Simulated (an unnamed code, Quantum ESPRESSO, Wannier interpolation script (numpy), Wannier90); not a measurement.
# Spin Hall response of MgPd, part 2 of 3

Wanted: a Wannier model of MgPd with spin–orbit coupling and its spin Hall conductivity.

Quantum ESPRESSO and Wannier90; PBE, plane waves, spinors with spin–orbit coupling; Wannier interpolation.

So far. Step 2 (Self-consistent run): The run, held to time reversal, converged; its Fermi energy lies at 13.89 eV on this program's zero. Step 6 (A variant): Every frozen state needs a function of its own, and at some k-point this window holds more states than there are functions. The top of the frozen window has to come down.

In doubt: a PseudoDojo file used here is known to give poor structures and forces, which bears on pressures, cells, forces and phonons.

### Step 7. Wannier90

Level of this step: PBE plane-wave DFT on spinors with spin-orbit coupling, PseudoDojo norm-conserving fully relativistic potentials; Wannier functions (Wannier90).

The subspace is chosen for smoothness across the zone with the frozen states kept; with no localisation steps the functions are the projections of the trial orbitals on that subspace.

File w.win:

```
num_wann = 26
num_bands = 54
exclude_bands = 1-16
dis_win_max = 45.9
dis_froz_max = 16.89
dis_num_iter = 100
dis_conv_tol = 1e-7
dis_mix_ratio = 0.8
num_iter = 0
conv_tol = 1e-6
conv_window = 4
num_print_cycles = 50
guiding_centres = true
spinors = true
spn_formatted = true
write_u_matrices = true
begin projections
f=0.000000,0.000000,0.000000:s;p
f=0.500000,0.500000,0.500000:s;p;d
end projections
begin unit_cell_cart
ang
 3.16000000 0.00000000 0.00000000
 0.00000000 3.16000000 0.00000000
 0.00000000 0.00000000 3.16000000
end unit_cell_cart
begin atoms_frac
Mg 0.00000000 0.00000000 0.00000000
Pd 0.50000000 0.50000000 0.50000000
end atoms_frac
mp_grid = 4 4 4
begin kpoints
 0.0000000000 0.0000000000 0.0000000000
 0.0000000000 0.0000000000 0.2500000000
 0.0000000000 0.0000000000 0.5000000000
 ... (the rest of the uniform mesh)
end kpoints
```

Launch:

```
$ OMP_NUM_THREADS=1 mpirun -n 2 wannier90.x w > wannier90.out
```

The program printed:

```text
[excerpt: banners, tables of k-points and intermediate centres left out]
                                    SYSTEM
                                    ------
                              Lattice Vectors (Ang)
                    a_1     3.160000   0.000000   0.000000
                    a_2     0.000000   3.160000   0.000000
                    a_3     0.000000   0.000000   3.160000
                   Unit Cell Volume:      31.55450  (Ang^3)
                        Reciprocal-Space Vectors (Ang^-1)
                    b_1     1.988350   0.000000   0.000000
                    b_2     0.000000   1.988350   0.000000
                    b_3     0.000000   0.000000   1.988350
 *----------------------------------------------------------------------------*
 |   Site       Fractional Coordinate          Cartesian Coordinate (Ang)     |
 +----------------------------------------------------------------------------+
 | mg   1   0.00000   0.00000   0.00000   |    0.00000   0.00000   0.00000    |
 | pd   1   0.50000   0.50000   0.50000   |    1.58000   1.58000   1.58000    |
 *----------------------------------------------------------------------------*
                                ------------
                                K-POINT GRID
                                ------------
             Grid size =  4 x  4 x  4      Total points =   64
 *---------------------------------- MAIN ------------------------------------*
 |  Number of Wannier Functions               :                26             |
 |  Number of Objective Wannier Functions     :                26             |
 |  Number of input Bloch states              :                54             |
[... cut ...]
 *------------------------------- WANNIERISE ---------------------------------*
[... further iterations ...]
 | Iter  Delta Spread     RMS Gradient      Spread (Ang^2)  |<-- CONV
 +--------------------------------------------------------------------+<-- CONV
 Initial State
      0     0.393E+02     0.0000000000       39.3440128692  <-- CONV
 Final State
  WF centre and spread    1  (  0.000000, -0.000000, -0.000000 )     1.80899123
  WF centre and spread    2  ( -0.000000,  0.000000,  0.000000 )     1.80899123
  WF centre and spread    3  (  0.000000,  0.000000,  0.000000 )     1.90498253
  WF centre and spread    4  (  0.000000, -0.000000, -0.000000 )     1.90498253
  WF centre and spread    5  ( -0.000000, -0.000000, -0.000000 )     1.90498296
  WF centre and spread    6  (  0.000000,  0.000000,  0.000000 )     1.90498296
  WF centre and spread    7  (  0.000000, -0.000000,  0.000000 )     1.90498296
  WF centre and spread    8  ( -0.000000,  0.000000, -0.000000 )     1.90498296
  WF centre and spread    9  (  1.580000,  1.580000,  1.580000 )     2.05590368
  WF centre and spread   10  (  1.580000,  1.580000,  1.580000 )     2.05590368
  WF centre and spread   11  (  1.580000,  1.580000,  1.580000 )     2.13097685
  WF centre and spread   12  (  1.580000,  1.580000,  1.580000 )     2.13097685
  WF centre and spread   13  (  1.580000,  1.580000,  1.580000 )     2.13098275
  WF centre and spread   14  (  1.580000,  1.580000,  1.580000 )     2.13098275
  WF centre and spread   15  (  1.580000,  1.580000,  1.580000 )     2.13098275
  WF centre and spread   16  (  1.580000,  1.580000,  1.580000 )     2.13098275
  WF centre and spread   17  (  1.580000,  1.580000,  1.580000 )     0.74538266
  WF centre and spread   18  (  1.580000,  1.580000,  1.580000 )     0.74538266
  WF centre and spread   19  (  1.580000,  1.580000,  1.580000 )     0.73615179
  WF centre and spread   20  (  1.580000,  1.580000,  1.580000 )     0.73615179
  WF centre and spread   21  (  1.580000,  1.580000,  1.580000 )     0.73615179
  WF centre and spread   22  (  1.580000,  1.580000,  1.580000 )     0.73615179
  WF centre and spread   23  (  1.580000,  1.580000,  1.580000 )     0.74538267
  WF centre and spread   24  (  1.580000,  1.580000,  1.580000 )     0.74538267
  WF centre and spread   25  (  1.580000,  1.580000,  1.580000 )     0.73615182
  WF centre and spread   26  (  1.580000,  1.580000,  1.580000 )     0.73615182
  Sum of centres and spreads ( 28.440000, 28.440000, 28.440000 )    39.34401287
         Spreads (Ang^2)       Omega I      =    23.261327029
        ================       Omega D      =     0.000105214
                               Omega OD     =    16.082580626
    Final Spread (Ang^2)       Omega Total  =    39.344012869
 Writing checkpoint file w.chk... done
 *---------------------------------------------------------------------------*
 |                               PLOTTING                                    |
 *---------------------------------------------------------------------------*
 All done: wannier90 exiting
```

Numbers from this step:

| Item | Value |
| --- | --- |
| gauge-invariant spread | 23.26 Å² |
| diagonal spread | 1.05e-4 Å² |
| off-diagonal spread | 16.08 Å² |
| total spread | 39.34 Å² |

### Step 8. Check of the interpolation

Before any sum the model is held against the path.

File w.win:

```
(the same file with)
geninterp = true
```

Launch:

```
$ OMP_NUM_THREADS=1 postw90.x w > geninterp.out
```

The program printed:

```text
[excerpt: banners, tables of k-points and intermediate centres left out]
                                    SYSTEM
                                    ------
                              Lattice Vectors (Ang)
                    a_1     3.160000   0.000000   0.000000
                    a_2     0.000000   3.160000   0.000000
                    a_3     0.000000   0.000000   3.160000
                   Unit Cell Volume:      31.55450  (Ang^3)
                        Reciprocal-Space Vectors (Ang^-1)
                    b_1     1.988350   0.000000   0.000000
                    b_2     0.000000   1.988350   0.000000
                    b_3     0.000000   0.000000   1.988350
 *----------------------------------------------------------------------------*
 |   Site       Fractional Coordinate          Cartesian Coordinate (Ang)     |
 +----------------------------------------------------------------------------+
 | mg   1   0.00000   0.00000   0.00000   |    0.00000   0.00000   0.00000    |
 | pd   1   0.50000   0.50000   0.50000   |    1.58000   1.58000   1.58000    |
 *----------------------------------------------------------------------------*
 *-------------------------------- POSTW90 -----------------------------------*
 |  Number of Wannier Functions               :                26             |
 |  Number of electrons per state             :                 1             |
 |  Scissor shift applied to conduction bands :             0.000             |
 |  Number of valence bands                   :       not defined             |
 |  Fermi energy (eV)                         :             0.000             |
 |  Output verbosity (1=low, 5=high)          :                 1             |
 |  Timing Level (1=low, 5=high)              :                 1             |
[... cut ...]
 |  Global interpolation k-points defined     :                 F             |
 *----------------------------------------------------------------------------*
 *----------------------------------------------------------------------------*
 *------------------------Generic Band Interpolation--------------------------*
 |  Compute Properties at given k-points      :                 T             |
 |  Calculate band gradients                  :                 F             |
 |  Write data into a single file             :                 T             |
 *----------------------------------------------------------------------------*
 *---------------------------------- K-MESH ----------------------------------*
 +----------------------------------------------------------------------------+
 |                    Distance to Nearest-Neighbour Shells                    |
 |                    ------------------------------------                    |
 |          Shell             Distance (Ang^-1)          Multiplicity         |
 |          -----             -----------------          ------------         |
 +----------------------------------------------------------------------------+
 | The b-vectors are chosen automatically                                     |
 | The following shells are used:                       1                     |
 +----------------------------------------------------------------------------+
 |                        Shell   # Nearest-Neighbours                        |
 |                        -----   --------------------                        |
 |                          1               6                                 |
 +----------------------------------------------------------------------------+
 | Completeness relation is fully satisfied [Eq. (B1), PRB 56, 12847 (1997)]  |
 +----------------------------------------------------------------------------+
 |                  b_k Vectors (Ang^-1) and Weights (Ang^2)                  |
 |                  ----------------------------------------                  |
 |            No.         b_k(x)      b_k(y)      b_k(z)        w_b           |
 |            ---        --------------------------------     --------        |
 +----------------------------------------------------------------------------+
 |                           b_k Directions (Ang^-1)                          |
 |                           -----------------------                          |
 |            No.           x           y           z                         |
 |            ---        --------------------------------                     |
 +----------------------------------------------------------------------------+
 Reading restart information from file w.chk :
 written on   at 20:35:01 ... done
 *---------------------------------------------------------------------------*
 |                      Generic Band Interpolation routines                  |
 *---------------------------------------------------------------------------*
 |                                All done.                                  |
 *---------------------------------------------------------------------------*
 *===========================================================================*
 *===========================================================================*
 All done: postw90 exiting
```

Wannier model against the run's bands. Electronic bands along the path, in eV, zero at the Fermi level; # counts the bands kept:

| point | #7 | #8 | #9 | #10 | #11 | #12 | #13 | #14 |
| --- | --- | --- | --- | --- | --- | --- | --- | --- |
| Γ | -2.37 | -2.37 | -2.37 | -2.37 | -2.10 | -2.10 | 6.61 | 6.61 |
| halfway | -2.77 | -2.77 | -2.64 | -2.64 | -2.19 | -2.19 | 2.49 | 2.49 |
| X | -3.16 | -3.16 | -2.97 | -2.97 | -2.16 | -2.16 | -0.51 | -0.51 |
| halfway | -3.00 | -3.00 | -2.54 | -2.54 | -1.68 | -1.68 | -0.48 | -0.48 |
| M | -2.86 | -2.86 | -1.57 | -1.57 | -0.58 | -0.58 | -0.39 | -0.39 |
| halfway | -3.02 | -3.02 | -2.69 | -2.69 | -2.52 | -2.52 | 2.77 | 2.77 |
| Γ | -2.37 | -2.37 | -2.37 | -2.37 | -2.10 | -2.10 | 6.61 | 6.61 |
| halfway | -3.15 | -3.15 | -2.87 | -2.87 | -2.60 | -2.60 | 4.41 | 4.41 |
| R | -1.53 | -1.53 | -1.53 | -1.53 | 2.92 | 2.92 | 3.70 | 3.70 |
| halfway | -3.09 | -3.09 | -2.70 | -2.70 | -0.23 | -0.23 | -0.14 | -0.14 |
| X | -3.16 | -3.16 | -2.97 | -2.97 | -2.16 | -2.16 | -0.51 | -0.51 |

The same for DFT:

| point | #7 | #8 | #9 | #10 | #11 | #12 | #13 | #14 |
| --- | --- | --- | --- | --- | --- | --- | --- | --- |
| Γ | -2.37 | -2.37 | -2.37 | -2.37 | -2.10 | -2.10 | 6.61 | 6.61 |
| X | -3.16 | -3.16 | -2.97 | -2.97 | -2.16 | -2.16 | -0.51 | -0.51 |
| M | -2.86 | -2.86 | -1.57 | -1.57 | -0.58 | -0.58 | -0.39 | -0.39 |
| Γ | -2.37 | -2.37 | -2.37 | -2.37 | -2.10 | -2.10 | 6.61 | 6.61 |
| R | -1.53 | -1.53 | -1.53 | -1.53 | 2.92 | 2.92 | 3.37 | 3.37 |
| X | -3.16 | -3.16 | -2.97 | -2.97 | -2.16 | -2.16 | -0.51 | -0.51 |

Read from the output:

| Quantity | Value |
| --- | --- |
| miss along the path near the Fermi energy, r.m.s. | 0.0681 eV |
| miss along the path near the Fermi energy, largest | 0.2635 eV |

(Continued in part 3 of 3.)

[Logs and program files are shortened in this print: banners, set-up blocks, solver, clock and traceback lines can be left out without a mark of their own.]

[Logs are printed without paths, hosts, clocks, repeated set-up lines and the standing remarks that a program may print on its own settings, such as how far it seeks lower states.]

[Hosts, paths, dates, database ids (printed as entryN), source tags and the programs' standing remarks are cut or masked in the printed files.]

[Where a cell is said to come from a database of computed structures, the database is the Materials Project.]

[Lattice constants of own cells that a recipe calls measured were typed without a cited source.]

[This study's Quantum ESPRESSO runs used version 7.5.]
